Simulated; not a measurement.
# LiVO2 (R-3m): phonons up a ladder of methods

Which level is worth its cost for the vibrations of LiVO2 (R-3m)?

Program: an electronic-structure code. Level of theory: DFT PBEsol+U, scalar-relativistic, plane waves, PAW; PAW set soft_1, in the first sound run; inputs show where later runs differ. Results are calculated unless marked as measured.

Most raw output is cut from this account.

**1. The starting structure**

It takes space group R-3m (No. 166, trigonal). The conventional cell has a = 2.837 Å, b = 2.837 Å, c = 14.773 Å, α = 90.00°, β = 90.00°, γ = 120.00°. Nearest to Li lie 6 O at 2.12 Å. Nearest to V lie 6 O at 1.98 Å. O has 3 V at 1.98 Å and 3 Li at 2.12 Å nearest. Farther neighbours and most contacts between anions are not listed.

As a file:

```cif
data_structure
_symmetry_space_group_name_H-M 'R-3m:H'
_symmetry_Int_Tables_number 166
_cell_length_a 2.8373
_cell_length_b 2.8373
_cell_length_c 14.7734
_cell_angle_alpha 90.000
_cell_angle_beta 90.000
_cell_angle_gamma 120.000
_cell_volume 103.00
loop_
_atom_site_label
_atom_site_type_symbol
_atom_site_symmetry_multiplicity
_atom_site_Wyckoff_symbol
_atom_site_fract_x
_atom_site_fract_y
_atom_site_fract_z
_atom_site_occupancy
Li1 Li 3 a 0.00000 0.00000 0.00000 1
V1 V 3 b 0.66667 0.33333 0.83333 1
O1 O 6 c 0.33333 0.66667 0.90847 1
```

**2. A magnetic order at the starting cell, 4 atoms**

Phonons depend on the magnetic state, so simple orders are compared first, at the starting cell. This run starts ferromagnetic.

Input file input.yaml:

```yaml
crystal:
  lattice:
    - [1.41865, 0.8190579594, 4.9244666667]
    - [-1.41865, 0.8190579594, 4.9244666667]
    - [0.0, -1.6381159188, 4.9244666667]
  atoms:
    - { symbol: Li, position: [0.0, 0.0, 0.0] }
    - { symbol: V, position: [0.5, 0.5, 0.5], spin: 2.0 }
    - { symbol: O, position: [0.2418, 0.2418, 0.2418] }
    - { symbol: O, position: [0.7582, 0.7582, 0.7582] }
kpoints:
  mp_grid: { grid: [12, 12, 12] }
hamiltonian:
  xc: pbesol
  hubbard:
    sites: [{ species: V, l: d, u_eff: 3.25 }]
    projectors: ortho-atomic
  pseudopotentials: { kind: paw, paw: { folder: soft_1 }, xc_functional: pbe }
scf:
  occupations: { method: gaussian, width: 0.05 }
  max_iter: 100
output:
  forces: true
  stress: true
  eigenvalues: true
  populations: true
magnetization:
  spin_polarized: true
```

Command:

```console
dft run input.yaml --threads 4 --pin off --max-ram 16384MiB --backend cpu --events-out ev --progress --plain --runs-dir out
```

Wall time 40 s (4 threads of Arm Neoverse V1, shared host); peak memory 1.8 GiB; 2.6 min of CPU time.

This step gave:

| Item | Value |
| --- | --- |
| magnetization | 2.000 μB |
| absolute magnetization | 2.045 μB |
| site moments | -8.16e-4, 1.498, 0.01808, 0.01808 μB |
| pressure | 13.55 GPa |
| gap on the k-mesh | 1.657 eV |
| volume per atom | 8.583 Å³ |
| gap by spin | 1.657, 3.917 eV |
| direct gap on mesh | 1.659 eV |

At this level the gap is 1.66 eV on the k-mesh of the self-consistent run, which can miss the band edges. The cell carries a net spin moment of 2.00 μB and an absolute one of 2.04 μB.

**3. A magnetic order at the starting cell, 8 atoms**

Phonons depend on the magnetic state, so simple orders are compared first, at the starting cell. This run starts antiferromagnetic, q = (0.5, 0.5, 0.5).

System of this step: LiVO2 (R-3m). It takes space group R-3m (No. 166, trigonal). Conventional cell: a = 2.837 Å, b = 2.837 Å, c = 14.773 Å, α = 90.00°, β = 90.00°, γ = 120.00°. Li has 6 O at 2.12 Å nearest. V has 6 O at 1.98 Å nearest. Nearest to O lie 3 V at 1.98 Å and 3 Li at 2.12 Å. Farther neighbours and most contacts between anions are not listed.

input.yaml, the sections that differ from step 2:

```yaml
crystal:
  lattice:
    - [2.8373, 0.0, 0.0]
    - [1.41865, 2.4571738782, 0.0]
    - [1.41865, -0.8190579594, 9.8489333334]
  atoms:
    - { symbol: Li, position: [0.0, 0.0, 0.0] }
    - { symbol: Li, position: [0.0, 0.5, 0.5] }
    - { symbol: V, position: [0.5, 0.25, 0.75], spin: 2.0 }
    - { symbol: V, position: [0.5, 0.75, 0.25], spin: -2.0 }
    - { symbol: O, position: [0.7582, 0.1209, 0.3627] }
    - { symbol: O, position: [0.7582, 0.6209, 0.8627] }
    - { symbol: O, position: [0.2418, 0.3791, 0.1373] }
    - { symbol: O, position: [0.2418, 0.8791, 0.6373] }
# kpoints, hamiltonian, scf, output, magnetization: as in step 2
```

Wall time 2.7 min (4 threads); peak memory 6 GiB; 10 min of CPU time.

At this level the gap is 1.67 eV on the k-mesh of the self-consistent run, which can miss the band edges. The cell carries a net spin moment of 0.00 μB and an absolute one of 4.08 μB, so the moments cancel.

**4. A magnetic order at the starting cell, 8 atoms (run 2)**

Phonons depend on the magnetic state, so simple orders are compared first, at the starting cell. This run starts antiferromagnetic, q = (0, 0, 0.5).

input.yaml, the sections that differ from step 3:

```yaml
crystal:
  lattice:
    - [2.8373, 0.0, 0.0]
    - [0.0, 4.9143477564, 0.0]
    - [1.41865, 0.8190579594, 4.9244666667]
  atoms:
    - { symbol: Li, position: [0.0, 0.0, 0.0] }
    - { symbol: Li, position: [0.5, 0.5, 0.0] }
    - { symbol: V, position: [0.25, 0.75, 0.5], spin: 2.0 }
    - { symbol: V, position: [0.75, 0.25, 0.5], spin: -2.0 }
    - { symbol: O, position: [0.6373, 0.8791, 0.7254] }
    - { symbol: O, position: [0.1373, 0.3791, 0.7254] }
    - { symbol: O, position: [0.8627, 0.6209, 0.2746] }
    - { symbol: O, position: [0.3627, 0.1209, 0.2746] }
kpoints:
  mp_grid: { grid: [10, 6, 10] }
# hamiltonian, scf, output, magnetization: as in step 3
```

Wall time 95 s (4 threads); peak memory 3.9 GiB.

The cell carries a net spin moment of 0.00 μB and an absolute one of 3.88 μB, so the moments cancel.

**5. A magnetic order at the starting cell, 8 atoms (run 3)**

Phonons depend on the magnetic state, so simple orders are compared first, at the starting cell. This run starts antiferromagnetic, q = (0.5, 0.5, 0).

input.yaml, the sections that differ from step 4:

```yaml
crystal:
  lattice:
    - [2.8373, 0.0, 0.0]
    - [0.0, 4.9143477564, 0.0]
    - [0.0, -1.6381159188, 4.9244666667]
  atoms:
    - { symbol: Li, position: [0.0, 0.0, 0.0] }
    - { symbol: Li, position: [0.5, 0.5, 0.0] }
    - { symbol: V, position: [0.0, 0.5, 0.5], spin: 2.0 }
    - { symbol: V, position: [0.5, 0.0, 0.5], spin: -2.0 }
    - { symbol: O, position: [0.0, 0.2418, 0.7254] }
    - { symbol: O, position: [0.5, 0.7418, 0.7254] }
    - { symbol: O, position: [0.0, 0.7582, 0.2746] }
    - { symbol: O, position: [0.5, 0.2582, 0.2746] }
kpoints:
  mp_grid: { grid: [10, 6, 6] }
# hamiltonian, scf, output, magnetization: as in step 4
```

Wall time 57 s (4 threads); peak memory 2.5 GiB.

The cell carries a net spin moment of 0.00 μB and an absolute one of 3.88 μB, so the moments cancel.

**6. The series together**

Times are for 4 threads of Arm Neoverse V1, shared host. The runs compared:

| no. | k-mesh | magnetization (μB) | absolute magnetization (μB) | pressure (GPa) | gap on the k-mesh (eV) | direct gap on mesh (eV) | time | memory (GiB) |
| --- | --- | --- | --- | --- | --- | --- | --- | --- |
| 1 | 12×12×12 | 2.000 | 2.045 | 13.55 | 1.657 | 1.659 | 40 s | 1.8 |
| 2 | 12×12×12 | 0 | 4.083 | 13.52 | 1.665 | 1.676 | 2.7 min | 6.0 |
| 3 | 10×6×10 | 0 | 3.879 | 12.28 | 1.578 | 1.967 | 95 s | 3.9 |
| 4 | 10×6×6 | 0 | 3.879 | 12.28 | 1.452 | 1.982 | 57 s | 2.5 |

**7. The orders compared**

An antiferromagnetic start is carried into the relaxation if it ends more than 3 meV per atom below the ferromagnetic start.

Numbers from this step:

| Quantity | Value |
| --- | --- |
| start carried on | antiferromagnetic, q = (0.5, 0.5, 0) |

Orders, by row:

| starting order | atoms | energy from the first start (meV/atom) | largest moment (μB) | gap on mesh (eV) | net moment of the cell (μB) | order kept |
| --- | --- | --- | --- | --- | --- | --- |
| ferromagnetic | 4 | 0 | 1.5 | 1.66 | 2 | yes |
| antiferromagnetic, q = (0.5, 0.5, 0.5) | 8 | -0.3 | 1.5 | 1.67 | 0 | yes |
| antiferromagnetic, q = (0, 0, 0.5) | 8 | -15.9 | 1.43 | 1.58 | 0 | yes |
| antiferromagnetic, q = (0.5, 0.5, 0) | 8 | -15.9 | 1.43 | 1.45 | 0 | yes |

The start carried on is the antiferromagnetic, q = (0.5, 0.5, 0) one.

**8. Rough relaxation**

The start is far from rest, so a relaxation with loose tolerances brings it close first.

input.yaml, the sections that differ from step 5:

```yaml
crystal:
  lattice:
    - [2.8373, 0.0, 0.0]
    - [0.0, 4.9143477564, 0.0]
    - [0.0, -1.6381159188, 4.9244666667]
  atoms:
    - { symbol: Li, position: [0.0, 0.0, 0.0] }
    - { symbol: Li, position: [0.5, 0.5, 0.0] }
    - { symbol: V, position: [0.0, 0.5, 0.5], spin: 1.58 }
    - { symbol: V, position: [0.5, 0.0, 0.5], spin: -1.58 }
    - { symbol: O, position: [0.0, 0.2418, 0.7254] }
    - { symbol: O, position: [0.5, 0.7418, 0.7254] }
    - { symbol: O, position: [0.0, 0.7582, 0.2746] }
    - { symbol: O, position: [0.5, 0.2582, 0.2746] }
kpoints:
  mp_grid: { grid: [8, 4, 4] }
scf:
  occupations: { method: gaussian, width: 0.1 }
relax:
  adjacent_minimum: "off"
  f_tol: 0.05
  max_steps: 80
  cell: { stress_tol: 0.5 }
# hamiltonian, output, magnetization: as in step 5
```

Run time: 34 s. Hardware: 4 threads; peak memory 0.64 GiB.

Relaxation path:

| step | energy less that of the first step (eV) | largest force component (eV/Å) | pressure (GPa) | volume (Å³) |
| --- | --- | --- | --- | --- |
| 1 | 0.0000 | 1.0085 | 12.28 | 68.66 |
| 2 | -0.2059 | 0.4037 | 4.58 | 70.09 |
| 3 | -0.2351 | 0.1023 | 0.69 | 71.09 |
| 4 | -0.2369 | 0.0417 | -0.07 | 71.37 |
| 5* | -0.2525 | 0.0411 | 0.25 | 71.37 |
| 6 | -0.2528 | 0.0142 | -0.02 | 71.55 |
| 7* | -0.2535 | 0.0143 | -0.02 | 71.55 |

Relaxation steps marked * repeat the geometry before them on a plane-wave basis chosen anew for their cell, so energy and pressure can jump there.

The run keeps the 4 symmetry operations that it works with, so distortions that break them were not tested.

| cell as run | before | after | change |
| --- | --- | --- | --- |
| a (Å) | 2.837 | 2.914 | +2.7 % |
| b (Å) | 4.914 | 5.078 | +3.3 % |
| c (Å) | 5.190 | 5.141 | -0.9 % |
| α (°) | 108.40 | 109.89 | +1.4 % |
| volume (Å³/atom) | 8.58 | 8.94 | +4.2 % |

The atoms that moved most (Å, as changes of fractional coordinates times the final cell):

| atom | dx | dy | dz | length |
| --- | --- | --- | --- | --- |
| O5 | 0.000 | -0.022 | 0.030 | 0.037 |
| O6 | 0.000 | -0.022 | 0.030 | 0.037 |
| O8 | 0.000 | 0.022 | -0.030 | 0.037 |
| O7 | 0.000 | 0.022 | -0.030 | 0.037 |

A gap read on the k-mesh alone can miss the band edges.

Numbers from this step:

```yaml
absolute_magnetization: 4.009 μB
site_moments: -0.002447, 0.002447, 1.483, -1.483, 0.006177, -0.006177, 0.006177, -0.006177 μB
pressure: -0.01566 GPa
gap_on_the_k_mesh: 1.459 eV
volume_per_atom: 8.944 Å³
gap_by_spin: 1.459, 1.459 eV
direct_gap_on_mesh: 2.107 eV
```

In this step the volume went from 8.58 to 8.94 Å³/atom.

**9. Bringing the structure to rest**

The cell and atoms are relaxed, since residual forces and stress would shift the frequencies.

input.yaml, the sections that differ from step 8:

```yaml
crystal:
  lattice:
    - [2.9143581219, 0.0, 0.0]
    - [0.0, 5.0780813818, -0.0288322861]
    - [0.0, -1.7215854473, 4.8446884348]
  atoms:
    - { symbol: Li, position: [0.0, 0.0, 0.0] }
    - { symbol: Li, position: [0.5, 0.5, 0.0] }
    - { symbol: V, position: [0.0, 0.5, 0.5], spin: 1.63 }
    - { symbol: V, position: [0.5, 0.0, 0.5], spin: -1.63 }
    - { symbol: O, position: [0.0, 0.2395681731, 0.7315714915] }
    - { symbol: O, position: [0.5, 0.7395681731, 0.7315714915] }
    - { symbol: O, position: [0.0, 0.7604318269, 0.2684285085] }
    - { symbol: O, position: [0.5, 0.2604318269, 0.2684285085] }
kpoints:
  mp_grid: { grid: [8, 6, 6] }
scf:
  occupations: { method: gaussian, width: 0.02 }
relax:
  adjacent_minimum: "off"
  f_tol: 0.005
  max_steps: 80
  cell: { stress_tol: 0.05 }
# hamiltonian, output, magnetization: as in step 8
```

Elapsed: 38 s, on 4 threads; peak memory 0.91 GiB.

Little changed from the start: no atom moved by 0.005 Å and no cell edge by 0.1 %.

Numbers from this step:

| Property | Result |
| --- | --- |
| absolute magnetization | 4.010 μB |
| site moments | -0.002448, 0.002448, 1.483, -1.483, 0.006172, -0.006172, 0.006172, -0.006172 μB |
| pressure | 0.004271 GPa |
| gap on the k-mesh | 1.458 eV |
| volume per atom | 8.949 Å³ |
| gap by spin | 1.458, 1.458 eV |
| direct gap on mesh | 2.099 eV |

In this step the volume went from 8.94 to 8.95 Å³/atom.

**10. Tight relaxation**

Phonons need a cell at rest on their own settings, so the relaxation is repeated with tight tolerances on forces and stress on the k mesh and occupations of the first response run.

input.yaml, the sections that differ from step 9:

```yaml
crystal:
  lattice:
    - [2.9139656394, 0.0, 0.0]
    - [0.0, 5.0802564393, -0.030553724]
    - [0.0, -1.7239555352, 4.8463836898]
  atoms:
    - { symbol: Li, position: [0.0, 0.0, 0.0] }
    - { symbol: Li, position: [0.5, 0.5, 0.0] }
    - { symbol: V, position: [0.0, 0.5, 0.5], spin: 1.63 }
    - { symbol: V, position: [0.5, 0.0, 0.5], spin: -1.63 }
    - { symbol: O, position: [0.0, 0.2396027494, 0.7313462438] }
    - { symbol: O, position: [0.5, 0.7396027494, 0.7313462438] }
    - { symbol: O, position: [0.0, 0.7603972506, 0.2686537562] }
    - { symbol: O, position: [0.5, 0.2603972506, 0.2686537562] }
output:
  forces: true
  stress: true
  eigenvalues: true
  populations: true
  write_density: true
  write_potential: true
  elf: true
  volumetric_format: npy
relax:
  adjacent_minimum: "off"
  f_tol: 0.001
  max_steps: 60
  cell: { stress_tol: 0.01 }
# kpoints, hamiltonian, scf, magnetization: as in step 9
```

It took 38 s on 4 threads; peak memory 0.92 GiB; 2.5 min of CPU time.

Little changed from the start: no atom moved by 0.005 Å and no cell edge by 0.1 %.

This step gave:

* site moments: -0.002444, 0.002444, 1.483, -1.483, 0.006176, -0.006176, 0.006176, -0.006176 μB
* pressure: -0.002334 GPa
* gap on the k-mesh: 1.457 eV
* gap by spin: 1.457, 1.457 eV

Spin density in the bc plane at fractional x = 0.000, with atoms of Li and V and O within 0.2 Å of it.

Values in e/Å³, 14 rows by 14 columns, each cell a mean:
```
 0.0  0.0  0.0  0.0  0.0  0.0  0.0  0.0  0.0  0.0  0.0  0.0  0.0  0.0
 0.0  0.0  0.0  0.0  0.0  0.0  0.0  0.0  0.0  0.0  0.0  0.0  0.0  0.0
 0.0  0.0  0.0  0.0  0.0  0.0  0.0  0.0  0.0  0.0  0.0  0.0  0.0  0.0
 0.0  0.0  0.0  0.0 -0.1  0.0  0.0  0.0  0.0  0.0  0.0  0.0  0.0  0.0
 0.0  0.0  0.1  0.0 -0.1  0.0  0.1  0.1  0.0  0.1  0.1  0.0  0.0  0.0
 0.0  0.0  0.0  0.0  0.0  0.0  0.3  0.8  0.7  0.5  0.1  0.0  0.0  0.0
 0.0  0.0  0.0  0.0  0.1  0.5  1.4  2.0  1.4  0.5  0.1  0.0  0.0  0.0
 0.0  0.0  0.0  0.1  0.3  1.0  1.3  1.3  0.3  0.1  0.0  0.0  0.0  0.0
 0.0  0.0  0.0  0.1  0.2  0.2  0.2  0.3  0.0  0.0  0.0  0.0  0.0  0.0
 0.0  0.0  0.0  0.0  0.0  0.0  0.0  0.0  0.0 -0.1 -0.1  0.0  0.0  0.0
 0.0  0.0  0.0  0.0  0.0  0.0  0.0  0.0  0.0  0.0  0.0 -0.1  0.0  0.0
 0.0  0.0  0.0  0.0  0.0  0.0  0.0  0.0  0.0  0.0  0.0  0.0  0.0  0.0
 0.0  0.0  0.0  0.0  0.0  0.0  0.0  0.0  0.0  0.0  0.0  0.0  0.0  0.0
 0.0  0.0  0.0  0.0  0.0  0.0  0.0  0.0  0.0  0.0  0.0  0.0  0.0  0.0
```
Columns run along b (5.1 Å), rows up along c (5.1 Å). Atoms in or near the plane, at fractional coordinates: Li at (0.00, 0.00), V at (0.50, 0.50), O at (0.24, 0.73), O at (0.76, 0.27).

Valence density in the bc plane at fractional x = 0.000, with atoms of Li and V and O within 0.2 Å of it. It is the smooth field of the valence electrons, not physical close to the nuclei.

Values in e/Å³, 14 rows by 14 columns, each cell a mean:
```
 4  1  0  0  0  0  0  0  0  0  0  0  0  4
 0  0  0  1  1  1  0  0  0  0  0  0  0  0
 0  0  2  5  4  2  0  0  0  0  0  0  0  0
 0  1  4  7  5  2  0  0  0  0  0  0  0  0
 0  1  4  5  3  1  1  1  1  0  0  0  0  0
 0  1  1  1  1  1  4  7  5  2  0  0  0  0
 0  0  0  0  0  3 10 15  8  2  0  0  0  0
 0  0  0  0  1  4 10 10  4  1  1  1  1  0
 0  0  0  0  0  2  3  2  1  1  2  3  2  1
 0  0  0  0  0  0  0  0  1  2  6  6  3  1
 0  0  0  0  0  0  0  0  1  3  7  5  2  0
 0  0  0  0  0  0  0  0  1  2  3  2  1  0
 2  1  0  0  0  0  0  0  0  1  1  0  0  1
 8  2  0  0  0  0  0  0  0  0  0  0  0  4
```
Columns run along b (5.1 Å), rows up along c (5.1 Å). Atoms in or near the plane, at fractional coordinates: Li at (0.00, 0.00), V at (0.50, 0.50), O at (0.24, 0.73), O at (0.76, 0.27).

ELF in the bc plane at fractional x = 0.000, with atoms of Li and V and O within 0.2 Å of it. It is the smooth field of the valence electrons, not physical close to the nuclei.

Ten even steps from '0' (0.02) to '9' (0.97), each cell a mean:
```
71146520000018
01688751000001
16877861000000
37746840000000
37767512210000
26775146651000
13431467741221
10113777414663
10002444157785
10000001475576
00000002785685
00000003788861
52000002577511
95000000132007
```
Columns run along b (5.1 Å), rows up along c (5.1 Å). Atoms in or near the plane, at fractional coordinates: Li at (0.00, 0.00), V at (0.50, 0.50), O at (0.24, 0.73), O at (0.76, 0.27).

The largest force component left is 0.58 meV/Å and the pressure is -0.002 GPa, within the tolerances set. The cell now holds 8.95 Å³/atom. Within 0.01 Å the structure now has space group C2/m, not the R-3m of the start.

[end of part 1 of 2]

[Logs are printed without paths, hosts, clocks, repeated set-up lines and the standing remarks that a program may print on its own settings, such as how far it seeks lower states.]

[Hosts, paths, dates, database ids (printed as entryN), source tags and the programs' standing remarks are cut or masked in the printed files.]
